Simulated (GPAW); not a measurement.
# How CdI2 absorbs and reflects light, part 2 of 2

Aim: the dielectric function of CdI2, and the optical constants that follow from it. The cell comes from an older database entry, whose edges can differ from later determinations, mostly by under a per cent.

GPAW 26.7.0; DFT, PBE, plane-wave PAW (GPAW data sets), scalar-relativistic, RPA, optical limit.

So far. Step 2 (Ground state): There is a gap, 2.40 eV on this mesh (points off the mesh can give less), so no carriers' term is needed.

## (4) Dielectric function, RPA (continued)

Values under the direct gap are tails of Lorentzian lines. The Im ε by photon energy; read off at these points:

```
photon energy (eV)   E ∥ x    E ∥ z
             0.000       0        0
             0.250  0.0118  0.00885
             0.500  0.0241   0.0181
             0.750  0.0375   0.0284
             1.000  0.0528   0.0404
             1.250  0.0709   0.0551
             1.500  0.0937   0.0745
             1.750   0.124    0.102
             2.000   0.168    0.147
             2.250   0.243    0.234
             2.500   0.411    0.481
             2.750   0.977     1.02
             3.000    1.49     2.71
             3.250    2.28     2.73
             3.500    3.30     3.10
             3.750    4.79     2.22
             4.000    6.10     1.91
             4.250    5.54     1.56
             4.500    6.02     1.37
             4.562    6.14     1.36
             4.750    5.06     1.30
             5.000    5.55     1.35
             5.173    6.82     1.96
             5.250    6.60     2.36
             5.500    6.36     3.90
             5.750    7.36     5.09
             5.867    8.08     5.49
             6.000    7.15     6.07
             6.250    5.13     5.10
             6.500    5.03     4.99
             6.750    4.75     5.11
             7.000    4.28     4.56
             7.250    4.01     4.55
             7.500    4.13     4.07
             7.750    3.76     4.47
             8.000    3.51     3.56
             8.250    3.90     3.80
             8.500    3.28     4.58
             8.704    2.69     4.92
             8.750    2.59     4.91
             9.000    2.52     4.14
             9.250    2.23     3.74
             9.500    2.43     3.77
             9.750    2.26     3.33
            10.000    2.03     2.91
            10.250    1.87     2.56
            10.500    1.76     2.17
            10.750    1.63     1.91
            11.000    1.46     1.82
            11.250    1.52     1.74
            11.500    1.28     1.51
            11.750    1.17     1.35
            12.000    1.22     1.16
            12.250    1.17     1.06
            12.500    1.19     1.02
            12.750    1.09     1.09
            13.000    1.08     1.07
            13.250   0.966    0.966
            13.500   0.940    0.915
            13.750   0.887     1.01
```

The Re ε by photon energy:

```csv
photon energy (eV),E ∥ x,E ∥ z
0.0,5.16,4.34
0.5,5.20,4.37
1.0,5.33,4.47
1.5,5.56,4.65
2.0,5.98,5.00
2.5,6.78,5.74
3.0,7.54,6.21
3.5,8.21,4.28
4.0,6.39,3.75
4.5,5.00,4.24
5.0,5.16,5.46
5.5,3.52,6.59
6.0,0.0878,4.18
6.5,0.561,2.93
7.0,0.0619,1.85
7.5,0.258,1.41
8.0,0.120,1.05
8.5,-0.872,1.40
9.0,-0.541,-0.168
9.5,-0.276,-0.427
10.0,-0.502,-0.897
10.5,-0.417,-0.947
11.0,-0.305,-0.581
11.5,-0.312,-0.648
12.0,-0.0628,-0.399
12.5,-0.0314,-0.116
13.0,-0.0369,-0.0630
13.5,0.0286,0.0800
```

Values under the direct gap are tails of Lorentzian lines. Table of Im ε, E ∥ x by photon energy; read off at these points:

```csv
photon energy (eV),without local fields,with local fields
0.00,0,0
0.50,0.0295,0.0241
1.00,0.0645,0.0528
1.50,0.114,0.0937
2.00,0.204,0.168
2.50,0.484,0.411
3.00,1.71,1.49
3.50,4.20,3.30
4.00,7.85,6.10
4.50,7.43,6.02
5.00,6.77,5.55
5.17,8.18,6.81
5.50,7.80,6.36
5.82,9.22,7.91
5.87,9.13,8.07
6.00,7.67,7.15
6.50,6.32,5.03
7.00,5.26,4.28
7.50,5.22,4.13
8.00,5.12,3.51
8.50,3.84,3.28
9.00,3.14,2.52
9.50,2.91,2.43
10.00,2.19,2.03
10.50,1.83,1.76
11.00,1.50,1.46
11.50,1.24,1.28
12.00,1.23,1.22
12.50,1.18,1.19
13.00,1.10,1.08
13.50,1.01,0.940
```

The reflectivity at normal incidence by photon energy; read off at these points:

```csv
photon energy (eV),E ∥ x (%),E ∥ z (%)
0.000,15.1,12.4
0.250,15.1,12.4
0.500,15.2,12.5
0.750,15.4,12.6
1.000,15.6,12.8
1.250,16.0,13.1
1.500,16.4,13.4
1.750,16.9,13.9
2.000,17.6,14.6
2.250,18.5,15.5
2.500,19.9,17.0
2.750,21.5,18.7
3.000,22.3,20.8
3.250,24.0,18.2
3.500,25.6,17.9
3.750,27.4,13.8
3.936,28.4,13.4
4.000,28.1,13.2
4.250,26.2,12.5
4.500,27.1,13.3
4.750,23.9,14.4
5.000,25.9,16.9
5.173,29.2,19.5
5.250,28.7,20.4
5.500,28.1,23.7
5.750,31.2,24.9
5.969,36.5,26.9
6.000,36.4,27.1
6.250,30.2,24.3
6.500,28.8,23.8
6.750,28.6,24.9
7.000,28.4,23.3
7.250,26.5,23.6
7.500,26.8,22.2
7.670,29.0,22.5
7.750,28.7,24.1
8.000,25.2,20.9
8.250,29.3,20.1
8.500,32.4,24.4
8.578,32.5,25.3
8.750,30.4,28.6
9.000,27.9,29.2
9.250,24.9,28.2
9.500,24.6,29.8
9.750,27.6,31.9
10.000,26.8,32.2
10.250,25.5,32.4
10.500,25.5,33.3
10.750,25.2,29.9
11.000,23.6,28.2
11.250,23.1,28.8
11.500,24.1,30.4
11.750,20.6,29.5
12.000,18.7,26.7
12.250,18.3,24.5
12.500,18.0,20.1
12.750,18.0,17.5
13.000,18.0,18.7
13.250,18.3,19.1
13.500,16.5,15.2
13.750,15.3,14.7
```

Table of refractive index n and extinction k by photon energy:

| photon energy (eV) | n, E ∥ x | k, E ∥ x | n, E ∥ z | k, E ∥ z |
| --- | --- | --- | --- | --- |
| 0 | 2.27 | 0 | 2.08 | 0 |
| 1 | 2.31 | 0.0114 | 2.11 | 0.00955 |
| 2 | 2.45 | 0.0344 | 2.24 | 0.0329 |
| 3 | 2.76 | 0.270 | 2.55 | 0.532 |
| 4 | 2.76 | 1.11 | 1.99 | 0.478 |
| 5 | 2.52 | 1.10 | 2.35 | 0.286 |
| 6 | 1.90 | 1.88 | 2.40 | 1.26 |
| 7 | 1.47 | 1.45 | 1.84 | 1.24 |
| 8 | 1.35 | 1.30 | 1.54 | 1.16 |
| 9 | 1.01 | 1.25 | 1.41 | 1.47 |
| 10 | 0.890 | 1.14 | 1.04 | 1.40 |
| 11 | 0.770 | 0.948 | 0.814 | 1.12 |
| 12 | 0.760 | 0.801 | 0.643 | 0.901 |
| 13 | 0.724 | 0.749 | 0.710 | 0.753 |

From ε follow the optical constants at some laser and lamp lines:

```csv
wavelength (nm),n x,k x,R (%) x,1/α x,n z,k z,R (%) z,1/α z
1550,2.29,0.009,15.4,14 µm,2.10,0.007,12.6,17 µm
1064,2.32,0.014,15.8,6.1 µm,2.13,0.012,13.0,7.2 µm
800,2.37,0.021,16.5,3.0 µm,2.16,0.018,13.5,3.5 µm
633,2.44,0.033,17.5,1.5 µm,2.23,0.031,14.5,1.6 µm
405,2.78,0.289,22.6,111 nm,2.47,0.610,20.4,53 nm
308,2.72,1.117,27.9,22 nm,1.99,0.471,13.2,52 nm
248,2.52,1.099,25.9,18 nm,2.35,0.286,16.9,69 nm
```

Below the direct gap, k and the depth come from the tails of the Lorentzian lines, not from transitions.

Rows near the edge hang on the gap, which this functional as a rule makes too small, and phonon-assisted absorption is left out.

At 1064 nm the birefringence n(z) − n(x) is -0.197: the crystal is uniaxial negative at this level.

## (5) What came out

```json
{
 "electronic dielectric constant ε∞, mean over x, y and z (by symmetry where fewer were run) (RPA)": "4.89",
 "main peak of Im epsilon, first axis": "5.87 eV"
}
```

**Reading.** At this level (PBE, RPA) CdI2 has a mean ε∞ = 4.89 and n = 2.29 at 1550 nm (E ∥ x), and Im ε peaks at 5.9 eV (E ∥ x). On the mesh the gap is 2.36 eV and the least direct gap 2.64 eV, so on this mesh the band edges lie at different points. Local fields change the static value along x from 5.96 to 5.16 (-13 %). Distinct maxima of Im ε, read by a parabola through the highest points, lie at 3.99 eV (6.1), 4.56 eV (6.1), 5.18 eV (6.8) and 5.87 eV (8.1) for E ∥ x. The static values by axis are 5.16 (x), 4.34 (z). At 1064 nm the birefringence n(z) − n(x) is -0.197: the crystal is uniaxial negative at this level. Excitons and phonon-assisted transitions are missing; PBE gaps are as a rule too small, which pulls the onset down and ε∞ up. Spin-orbit coupling is left out although heavy atoms are present. The sum runs over mesh points, so small or evenly spaced maxima can still be ripples of the mesh. In this version of GPAW the matrix elements of the optical limit are incomplete, which can lower ε − 1 by up to a tenth where first-row anions or d states rule, and shift it by more in d metals.

Wall times of the underlying runs (GPAW, PBE, CdI2, 3 atoms, cutoff 500 eV), all on 1 thread of Arm Neoverse V1, shared host:

| run | k-mesh | local-field cutoff | wall time |
| --- | --- | --- | --- |
| SCF | 6×6×4 | – | 18 s |
| states at fixed density | 9×9×5 | – | 4.8 min |
| dielectric function | 9×9×5 | 50 eV | 34 s |

Each time is that of one step. Some steps read the files of earlier runs, which need not all be listed here.

[Machine, clock and banner lines and Python warnings are left out of the logs.]

[Logs are printed without paths, hosts, clocks, repeated set-up lines and the standing remarks that a program may print on its own settings, such as how far it seeks lower states.]

[Hosts, paths, dates, database ids (printed as entryN), source tags and the programs' standing remarks are cut or masked in the printed files.]
